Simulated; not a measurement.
# LaB6 (Pm-3m): cost and accuracy of phonon frequencies

Aim: how much do the phonons of LaB6 (Pm-3m) hang on the functional and the potentials, and what does each cost?

Main program and level: unnamed code; DFT PBEsol, scalar-relativistic, plane waves, PAW; PAW set soft_1, in the first sound run; inputs show where later runs differ.

## 1. The starting structure

The structure is cubic, space group Pm-3m (No. 221). The conventional cell has a = 4.157 Å, b = 4.157 Å, c = 4.157 Å, α = 90.00°, β = 90.00°, γ = 90.00°. Nearest to La lie 24 B at 3.05 Å. Nearest to B lie 6 B at 1.64 to 2.51 Å and 4 La at 3.05 Å. Farther neighbours are not listed.

Coordinates:

```cif
data_structure
_symmetry_space_group_name_H-M 'Pm-3m'
_symmetry_Int_Tables_number 221
_cell_length_a 4.1570
_cell_length_b 4.1570
_cell_length_c 4.1570
_cell_angle_alpha 90.000
_cell_angle_beta 90.000
_cell_angle_gamma 90.000
_cell_volume 71.84
loop_
_atom_site_label
_atom_site_type_symbol
_atom_site_symmetry_multiplicity
_atom_site_Wyckoff_symbol
_atom_site_fract_x
_atom_site_fract_y
_atom_site_fract_z
_atom_site_occupancy
La1 La 1 a 0.00000 0.00000 0.00000 1
B1 B 6 f 0.19750 0.50000 0.50000 1
```

## 2. Relaxation

The cell and atoms are relaxed, since residual forces and stress would shift the frequencies.

The input, input.yaml:

```yaml
crystal:
  lattice:
    - [4.157, 0.0, 0.0]
    - [0.0, 4.157, 0.0]
    - [0.0, 0.0, 4.157]
  atoms:
    - { symbol: La, position: [0.0, 0.0, 0.0] }
    - { symbol: B, position: [0.1975, 0.5, 0.5] }
    - { symbol: B, position: [0.5, 0.1975, 0.5] }
    - { symbol: B, position: [0.8025, 0.5, 0.5] }
    - { symbol: B, position: [0.5, 0.8025, 0.5] }
    - { symbol: B, position: [0.5, 0.5, 0.1975] }
    - { symbol: B, position: [0.5, 0.5, 0.8025] }
kpoints:
  mp_grid: { grid: [8, 8, 8] }
hamiltonian:
  xc: pbesol
  pseudopotentials: { kind: paw, paw: { folder: soft_1 }, xc_functional: pbe }
scf:
  occupations: { method: gaussian, width: 0.1 }
output:
  forces: true
  stress: true
  eigenvalues: true
relax:
  adjacent_minimum: "off"
  f_tol: 0.005
  max_steps: 80
  cell: { stress_tol: 0.05 }
```

Run with:

```bash
$ dft run input.yaml --threads 4 --pin off --max-ram 16384MiB --backend cpu --events-out ev --progress --plain --runs-dir out
```

Numbers of over 12 decimals in the logs are rounded to 6 here.

Output:

```text
Engine: dft, aarch64-unknown-linux-gnu
Pseudopotentials: kind: paw
Pseudopotential: La, paw, valence charge 11, recommended cutoff 420 eV (normal), soft_1/La.paw
Pseudopotential: B, paw, valence charge 3, recommended cutoff 420 eV (normal), soft_1/B.paw
Functional definition: PBEsol
  exchange = pbesol_x
  correlation = pbesol_c
Crystal: 7 atoms, lattice volume = 71.836 Å³
Basis set: ecut = 420 eV, 1365 PW (Γ), exchange–correlation on 60×60×60 points (8 copies of the dense FFT grid, shifted against one another)
Bands: 22, of which v1, the nominal top of the filled ones, is band 15 counted from 1 (14 counted from 0)
Symmetry: 48 space group operations
Space group: Pm-3m (ITA 221), of the structure as read, at distance tolerance 4.2e-5 Å
k-points: 35 of 512
Non-local potential: La, projectors of the file, l = 0: 3, l = 1: 2, l = 2: 2, l = 3: 3
Non-local potential: B, projectors of the file, l = 0: 2, l = 1: 2, l = 2: 1
PAW form: soft (Blöchl's): semilocal exchange-correlation on the pseudo side does not see the compensation charge
PAW frozen core: La, regenerated for the run's functional, and the local potential with it (the file was generated under x = pbe(κ = 0.804, μ = 0.219515), c = pbe(β = 0.066725))
PAW frozen core: B, regenerated for the run's functional, and the local potential with it (the file was generated under x = pbe(κ = 0.804, μ = 0.219515), c = pbe(β = 0.066725))
PAW one-centre angular grid: La, 590 points (default); XC on 64 Gauss nodes
PAW one-centre angular grid: B, 110 points (default); XC on 64 Gauss nodes
Initial density: superposition of atomic densities (chi_scale 0.1, normalization cell, long waves kept (reshape's long-wave potential 0.00 eV rms))
Initial wavefunctions: pseudopotential atomic-orbital guess
Functional: x = pbesol(κ = 0.804, μ = 0.123457), c = pbesol(β = 0.046)
SCF iter   1: F=—  HF=-7083.418865 eV  |F-HF|=—  |Δ(HF+E_count)|=         —  Δρ=6.87e-2  dr2=6.48e0  ethr=3.10e-3  ⟨swp⟩=5.3  Hψ=3751  notcnv=0
preconditioner: auto → Kerker (q_TF=auto, 2.345 Å⁻¹)  [metal: Δε(μ)=0.071 eV  Ē_g=11.743 eV  σ=0.100 eV  W_gap=0.38  n_scr=18 (ndim 8)  ℏωp=22.8 eV  f_vac=0.000  D(μ)=1.40/eV (n_scr^D=6)]
SCF iter   2: F=—  HF=-7082.131655 eV  |F-HF|=—  |Δ(HF+E_count)|=    1.29e0  Δρ=3.90e-2  dr2=2.29e0  ethr=3.10e-3  ⟨swp⟩=3.2  Hψ=1661  notcnv=0  defer=47
SCF iter   3: F=—  HF=-7081.410600 eV  |F-HF|=—  |Δ(HF+E_count)|=   7.21e-1  Δρ=5.58e-3  dr2=1.77e-2  ethr=3.10e-3  ⟨swp⟩=4.5  Hψ=1746  notcnv=0  defer=46
SCF iter   4: F=—  HF=-7081.411567 eV  |F-HF|=—  |Δ(HF+E_count)|=   9.67e-4  Δρ=2.40e-3  dr2=8.48e-3  ethr=6.11e-5  ⟨swp⟩=2.3  Hψ=1795  notcnv=0  defer=47
SCF iter   5: F=—  HF=-7081.409544 eV  |F-HF|=—  |Δ(HF+E_count)|=   2.02e-3  Δρ=7.82e-4  dr2=7.16e-4  ethr=2.92e-5  ⟨swp⟩=2.9  Hψ=1327  notcnv=0  defer=47
SCF iter   6: F=—  HF=-7081.409468 eV  |F-HF|=—  |Δ(HF+E_count)|=   7.63e-5  Δρ=9.39e-5  dr2=6.63e-6  ethr=2.47e-6  ⟨swp⟩=2.8  Hψ=1201  notcnv=0  defer=47
SCF iter   7: F=—  HF=-7081.409448 eV  |F-HF|=—  |Δ(HF+E_count)|=   1.91e-5  Δρ=2.09e-5  dr2=5.78e-7  ethr=2.29e-8  ⟨swp⟩=2.0  Hψ=1216  notcnv=0  defer=47
SCF iter   8: F=-7081.409448 eV  HF=-7081.409448 eV  |F-HF|=6.15e-9  |Δ(HF+E_count)|=   7.91e-8  Δρ=3.13e-6  dr2=1.22e-8  ethr=3.45e-10  ⟨swp⟩=11.5  Hψ=4389  notcnv=0
SCF 1 converged in 8 iterations: F = -7081.409448 eV  dr2 = 1.22e-8
  greatest PAW one-centre occupation: 0.969 electrons in one spin orbital (limit 2), on the La atom at site 0 (counted from 0), in its partial waves of l = 0
relax step   1: F+E_penalty+E_count = -7081.40944839 eV  Δ(F+E_penalty+E_count) = +0.000e0 eV  max|allowed force component| = 6.343e-1 eV/Å  Δτ_max = 0.0000 Å  P = -3.863 GPa  Ω = 71.836 Å³  (8 SCF iters, dr2 threshold 1.00e-7 eV, accepted)
Crystal: 7 atoms, lattice volume = 70.949 Å³
Basis set: ecut = 420 eV, 1357 PW (Γ), exchange–correlation on 60×60×60 points (8 copies of the dense FFT grid, shifted against one another)
Initial density: handed on by an earlier stage of this run
Initial wavefunctions: those handed on with the density
iter 1 solved again at ethr=3.91e-5 eV; its pass at ethr=3.10e-3 eV (dr2=1.13e-2 eV) is discarded
SCF iter   1: F=—  HF=-7081.439000 eV  |F-HF|=—  |Δ(HF+E_count)|=         —  Δρ=2.47e-3  dr2=1.18e-2  ethr=3.91e-5  ⟨swp⟩=1.3  Hψ=4046  notcnv=0
preconditioner: auto → Kerker (q_TF=auto, 2.350 Å⁻¹)  [metal: Δε(μ)=0.122 eV  Ē_g=10.608 eV  σ=0.100 eV  W_gap=0.48  n_scr=18 (ndim 8)  ℏωp=22.9 eV  f_vac=0.000  D(μ)=0.78/eV (n_scr^D=0)]
SCF iter   2: F=—  HF=-7081.436516 eV  |F-HF|=—  |Δ(HF+E_count)|=   2.48e-3  Δρ=1.26e-3  dr2=3.29e-3  ethr=3.91e-5  ⟨swp⟩=2.3  Hψ=961  notcnv=0
SCF iter   3: F=—  HF=-7081.435527 eV  |F-HF|=—  |Δ(HF+E_count)|=   9.89e-4  Δρ=1.42e-4  dr2=2.27e-5  ethr=1.14e-5  ⟨swp⟩=2.1  Hψ=1116  notcnv=0
SCF iter   4: F=—  HF=-7081.435501 eV  |F-HF|=—  |Δ(HF+E_count)|=   2.57e-5  Δρ=6.03e-5  dr2=3.21e-6  ethr=7.84e-8  ⟨swp⟩=2.1  Hψ=1255  notcnv=0
SCF iter   5: F=-7081.435501 eV  HF=-7081.435501 eV  |F-HF|=2.21e-8  |Δ(HF+E_count)|=   4.48e-8  Δρ=1.14e-5  dr2=9.81e-8  ethr=2.41e-9  ⟨swp⟩=7.3  Hψ=4126  notcnv=0
SCF 2 converged in 5 iterations: F = -7081.435501 eV  dr2 = 9.81e-8
relax step   2: F+E_penalty+E_count = -7081.43550121 eV  Δ(F+E_penalty+E_count) = -2.605e-2 eV  max|allowed force component| = 3.955e-1 eV/Å  Δτ_max = 0.0033 Å  P = -1.583 GPa  Ω = 70.949 Å³  energy of the carried Pulay correction = +7.842e-4 eV  (5 SCF iters, dr2 threshold 7.00e-7 eV, accepted)
Crystal: 7 atoms, lattice volume = 70.476 Å³
iter 1 solved again at ethr=4.58e-5 eV; its pass at ethr=3.10e-3 eV (dr2=1.33e-2 eV) is discarded
SCF iter   1: F=—  HF=-7081.449825 eV  |F-HF|=—  |Δ(HF+E_count)|=         —  Δρ=3.06e-3  dr2=1.43e-2  ethr=4.58e-5  ⟨swp⟩=1.1  Hψ=3846  notcnv=0
preconditioner: auto → Resta (q_TF=auto, 2.353 Å⁻¹)  ε∞=5.7  [insulator: Δε(μ)=0.145 eV  Ē_g=10.637 eV  σ=0.100 eV  W_gap=0.53  n_scr=18 (ndim 8)  ℏωp=23.0 eV  f_vac=0.000  D(μ)=0.69/eV (n_scr^D=0)  ε∞_Penn≈5.7]
SCF iter   2: F=—  HF=-7081.445905 eV  |F-HF|=—  |Δ(HF+E_count)|=   3.92e-3  Δρ=1.26e-3  dr2=2.10e-3  ethr=4.58e-5  ⟨swp⟩=2.5  Hψ=1124  notcnv=0
SCF iter   3: F=—  HF=-7081.445169 eV  |F-HF|=—  |Δ(HF+E_count)|=   7.36e-4  Δρ=1.19e-4  dr2=1.03e-5  ethr=7.25e-6  ⟨swp⟩=2.0  Hψ=1122  notcnv=0
SCF iter   4: F=—  HF=-7081.445142 eV  |F-HF|=—  |Δ(HF+E_count)|=   2.71e-5  Δρ=4.11e-5  dr2=7.70e-7  ethr=2.41e-9  ⟨swp⟩=8.7  Hψ=4454  notcnv=0
SCF iter   5: F=-7081.445142 eV  HF=-7081.445142 eV  |F-HF|=3.38e-10  |Δ(HF+E_count)|=   5.11e-8  Δρ=4.37e-6  dr2=1.26e-8  ethr=2.41e-9  ⟨swp⟩=5.0  Hψ=3081  notcnv=0
SCF 3 converged in 5 iterations: F = -7081.445142 eV  dr2 = 1.26e-8
relax step   3: F+E_penalty+E_count = -7081.44514162 eV  Δ(F+E_penalty+E_count) = -9.640e-3 eV  max|allowed force component| = 5.976e-2 eV/Å  Δτ_max = 0.0067 Å  P = -0.082 GPa  Ω = 70.476 Å³  energy of the carried Pulay correction = +1.206e-3 eV  (5 SCF iters, dr2 threshold 7.00e-7 eV, accepted)
[...]
relax step   4: F+E_penalty+E_count = -7081.44538602 eV  Δ(F+E_penalty+E_count) = -2.444e-4 eV  max|allowed force component| = 5.738e-3 eV/Å  Δτ_max = 0.0011 Å  P = +0.070 GPa  Ω = 70.397 Å³  energy of the carried Pulay correction = +1.276e-3 eV  (3 SCF iters, dr2 threshold 2.23e-7 eV, accepted)
[...]
relax step   5: F+E_penalty+E_count = -7081.44536843 eV  Δ(F+E_penalty+E_count) = +1.759e-5 eV  max|allowed force component| = 3.177e-4 eV/Å  Δτ_max = 0.0001 Å  P = +0.001 GPa  Ω = 70.426 Å³  energy of the carried Pulay correction = +1.251e-3 eV  (4 SCF iters, dr2 threshold 1.23e-8 eV, accepted)
Initial wavefunctions: pseudopotential atomic-orbital guess (no wavefunctions were taken with the density)
iter 1 solved again at ethr=3.21e-8 eV; its pass at ethr=3.10e-3 eV (dr2=9.32e-6 eV) is discarded
SCF iter   1: F=—  HF=-7081.444209 eV  |F-HF|=—  |Δ(HF+E_count)|=         —  Δρ=4.27e-5  dr2=1.46e-7  ethr=3.21e-8  ⟨swp⟩=4.4  Hψ=6176  notcnv=0
preconditioner: auto → Resta (q_TF=auto, 2.353 Å⁻¹)  ε∞=5.7  [insulator: Δε(μ)=0.136 eV  Ē_g=10.593 eV  σ=0.100 eV  W_gap=0.51  n_scr=18 (ndim 8)  ℏωp=23.0 eV  f_vac=0.000  D(μ)=0.71/eV (n_scr^D=0)  ε∞_Penn≈5.7]
SCF iter   2: F=—  HF=-7081.444188 eV  |F-HF|=—  |Δ(HF+E_count)|=   2.14e-5  Δρ=2.26e-5  dr2=4.17e-8  ethr=5.03e-10  ⟨swp⟩=1.4  Hψ=817  notcnv=0
SCF iter   3: F=—  HF=-7081.444188 eV  |F-HF|=—  |Δ(HF+E_count)|=   9.29e-8  Δρ=4.38e-7  dr2=1.42e-10  ethr=1.44e-10  ⟨swp⟩=2.0  Hψ=1214  notcnv=0
SCF iter   4: F=-7081.444188 eV  HF=-7081.444188 eV  |F-HF|=5.46e-12  |Δ(HF+E_count)|=  5.46e-12  Δρ=9.31e-8  dr2=9.14e-12  ethr=1.00e-12  ⟨swp⟩=5.7  Hψ=2862  notcnv=0
SCF 6 converged in 4 iterations: F = -7081.444188 eV  dr2 = 9.14e-12
relax step   6: F+E_penalty+E_count = -7081.44418816 eV  Δ(F+E_penalty+E_count) = +1.180e-3 eV  max|allowed force component| = 7.166e-4 eV/Å  Δτ_max = 0.0000 Å  P = -0.022 GPa  Ω = 70.426 Å³  stress off target by 2.19e-2 GPa  SCF on the basis re-selected at this cell (its energy is not comparable with the rows above)  (4 SCF iters)
basis re-selected at this cell: Δ(F+E_penalty+E_count) = +1.180e-3 eV, ΔP = -0.023 GPa vs the last step (what re-selecting the basis moved, of the pressure what is left beyond the Pulay correction that the steps carried, after the strain that the cell walked since its last selection, with what the two solves' SCF thresholds leave and, on support functions, any second-order correction that the steps lacked; it is no m [...]
SCF converged after 4 iterations
Free energy (F): -7081.444188 eV
Harris-Foulkes:  -7081.444188 eV  (|F-HF|=5.46e-12)
Internal energy: -7081.440658 eV  (E = F + TS)
E sigma→0 (E₀):  -7081.442423 eV
Entropy (-TS):   -0.003530 eV (-0.504 meV/atom)
Fermi energy:    12.122765 eV
--- Per-component energies (eV) ---
  E_band       = 51.024413
  E_kinetic    = 490.664901
  E_local      = -344.322304  (includes V_loc(G=0)·N_el)
  E_nonlocal   = 137.736431
  E_hartree    = 119.552684
  E_xc         = -340.933206
  E_vxc        = -380.159740  (∫ρ·V_xc dr)
  E_paw        = -5780.736669  (= ΣΔE_a)
  E_vpaw       = -92.000272  (= ΣTr[D̂ρ^β])
  E_aug_tail   = 0.000038  (compensation charges beyond the density's cutoff)
  E_ewald      = -1363.659835
  E_core_change = 0.257302  (= ΣΔE_core)
  E_smearing   = -0.003530  (= −TS)
  E_closure    = -0.000000  (closes the sum)
  Σ components = -7081.444188   (vs F -7081.444188, Δ=0.00e0)
--- Forces (eV/Å), atoms counted from 1 ---
  atom   1  La    -0.00000000    -0.00000000    -0.00000000
  atom   2  B     -0.00071655    -0.00000000     0.00000000
  atom   3  B     -0.00000000    -0.00071655    -0.00000000
  atom   4  B      0.00071655     0.00000000     0.00000000
  atom   5  B      0.00000000     0.00071655     0.00000000
  atom   6  B      0.00000000     0.00000000    -0.00071655
  atom   7  B     -0.00000000    -0.00000000     0.00071655
  max |Σ_I F_I| component: 6.94e-18 eV/Å
--- Stress (GPa, compression-positive) ---
       -0.021929       0.000000       0.000000
        0.000000      -0.021929      -0.000000
        0.000000      -0.000000      -0.021929
  P = ⅓ Tr σ = -0.0219 GPa (-0.219 kbar)
--- Band table (eV; the first three rows and the last of 35) ---
  k-point 0: bands = [... 11 lower, 10.3417, 10.3417, 10.3417, 12.4051, 12.4051, 12.4051, 13.7396, 13.7396, ... 3 higher]
  k-point 1: bands = [... 11 lower, 9.9154, 9.9154, 10.3926, 11.7066, 12.8868, 12.8868, 13.7767, 14.0768, ... 3 higher]
  k-point 2: bands = [... 11 lower, 9.2883, 9.2883, 10.5238, 10.6979, 13.5090, 13.5090, 13.7959, 14.1562, ... 3 higher]
  k-point 34: bands = [... 11 lower, 9.8333, 9.8333, 9.8333, 13.6864, 13.9893, 13.9893, 13.9893, 14.0066, ... 3 higher]
--- Relaxed structure (5 steps of the walk, 5 accepted, 1 SCFs on fresh bases) ---
  F+E_penalty+E_count = -7081.44418816 eV   max|allowed force component| = 7.166e-4 eV/Å   (the final SCF, on the basis selected at the relaxed cell)
  cell:  # Å, volume = 70.4263 Å³
    - [4.129635, 0, 0]
    - [0, 4.129635, 0]
    - [0, 0, 4.129635]
  atoms:
    - { symbol: La, position: [2.3845815677196066e-19, 0, 0] }
    - { symbol: B, position: [0.199665, 0.5, 0.5] }
    - { symbol: B, position: [0.5, 0.199665, 0.5] }
    - { symbol: B, position: [0.800335, 0.5, 0.5] }
    - { symbol: B, position: [0.5, 0.800335, 0.5] }
    - { symbol: B, position: [0.5, 0.5, 0.199665] }
    - { symbol: B, position: [0.5, 0.5, 0.800335] }
```

Elapsed: 7.7 s, on 4 threads of Arm Neoverse V1, shared host; peak memory 0.41 GiB.

Relaxation path:

| step | energy less that of the first step (eV) | largest force component (eV/Å) | pressure (GPa) | volume (Å³) |
| --- | --- | --- | --- | --- |
| 1 | 0.0000 | 0.6343 | -3.86 | 71.84 |
| 2 | -0.0261 | 0.3955 | -1.58 | 70.95 |
| 3 | -0.0357 | 0.0598 | -0.08 | 70.48 |
| 4 | -0.0359 | 0.0057 | 0.07 | 70.40 |
| 5 | -0.0359 | 0.0003 | 0.00 | 70.43 |
| 6* | -0.0347 | 0.0007 | -0.02 | 70.43 |

Relaxation steps marked * repeat the geometry before them on a plane-wave basis chosen anew for their cell, so energy and pressure can jump there.

Forces are held to the 48 operations that the run works with; a distortion that breaks them can't arise in this run.

| conventional cell, symmetrised | before | after | change |
| --- | --- | --- | --- |
| a (Å) | 4.157 | 4.130 | -0.7 % |
| b (Å) | 4.157 | 4.130 | -0.7 % |
| c (Å) | 4.157 | 4.130 | -0.7 % |
| volume (Å³/atom) | 10.26 | 10.06 | -2.0 % |

This step gave:

```
pressure          : -0.02193 GPa
volume per atom   : 10.06 Å³
gap on the k-mesh : 0 eV
```

In this step the volume went from 10.26 to 10.06 Å³/atom.

## 3. Tight relaxation

Phonons need a cell at rest on their own settings, so the relaxation is repeated with tight tolerances on forces and stress on the k mesh and occupations of the first response run.

input.yaml, the sections that differ from step 2:

```yaml
crystal:
  lattice:
    - [4.1296350443, 0.0, 0.0]
    - [0.0, 4.1296350443, 0.0]
    - [0.0, 0.0, 4.1296350443]
  atoms:
    - { symbol: La, position: [0.0, 0.0, 0.0] }
    - { symbol: B, position: [0.1996654871, 0.5, 0.5] }
    - { symbol: B, position: [0.5, 0.1996654871, 0.5] }
    - { symbol: B, position: [0.8003345129, 0.5, 0.5] }
    - { symbol: B, position: [0.5, 0.8003345129, 0.5] }
    - { symbol: B, position: [0.5, 0.5, 0.1996654871] }
    - { symbol: B, position: [0.5, 0.5, 0.8003345129] }
scf:
  occupations: { method: methfessel_paxton, width: 0.2 }
relax:
  adjacent_minimum: "off"
  f_tol: 0.001
  max_steps: 60
  cell: { stress_tol: 0.01 }
# kpoints, hamiltonian, output: as in step 2
```

Output:

```text
[...]
Crystal: 7 atoms, lattice volume = 70.426 Å³
Basis set: ecut = 420 eV, 1357 PW (Γ), exchange–correlation on 60×60×60 points (8 copies of the dense FFT grid, shifted against one another)
Bands: 22, of which v1, the nominal top of the filled ones, is band 15 counted from 1 (14 counted from 0)
Symmetry: 48 space group operations
[...]
k-points: 35 of 512
[...]
cell:  # Å, volume = 70.4179 Å³
    - [4.129470, 0, 0.0]
    - [0, 4.129470, 0]
    - [0.0, 0, 4.129470]
  atoms:
    - { symbol: La, position: [0, 0, 0] }
    - { symbol: B, position: [0.199657, 0.5, 0.5] }
    - { symbol: B, position: [0.5, 0.199657, 0.5] }
    - { symbol: B, position: [0.800343, 0.5, 0.5] }
    - { symbol: B, position: [0.5, 0.800343, 0.5] }
    - { symbol: B, position: [0.5, 0.5, 0.199657] }
    - { symbol: B, position: [0.5, 0.5, 0.800343] }
[key lines of the parts left out:]
SCF converged after 5 iterations
Free energy (F): -7081.442276 eV
Fermi energy:    12.125940 eV
P = ⅓ Tr σ = -0.0040 GPa (-0.040 kbar)
```

Run time: 4 s. Hardware: 4 threads; peak memory 0.41 GiB.

Little changed from the start: no atom moved by 0.005 Å and no cell edge by 0.1 %.

This step gave:

```
pressure : -0.003951 GPa
```

The largest force component left is 0.92 meV/Å and the pressure is -0.004 GPa, within the tolerances set. The cell now holds 10.06 Å³/atom.

(Continued in part 2 of 3.)

[Logs are printed without paths, hosts, clocks, repeated set-up lines and the standing remarks that a program may print on its own settings, such as how far it seeks lower states.]

[Hosts, paths, dates, database ids (printed as entryN), source tags and the programs' standing remarks are cut or masked in the printed files.]
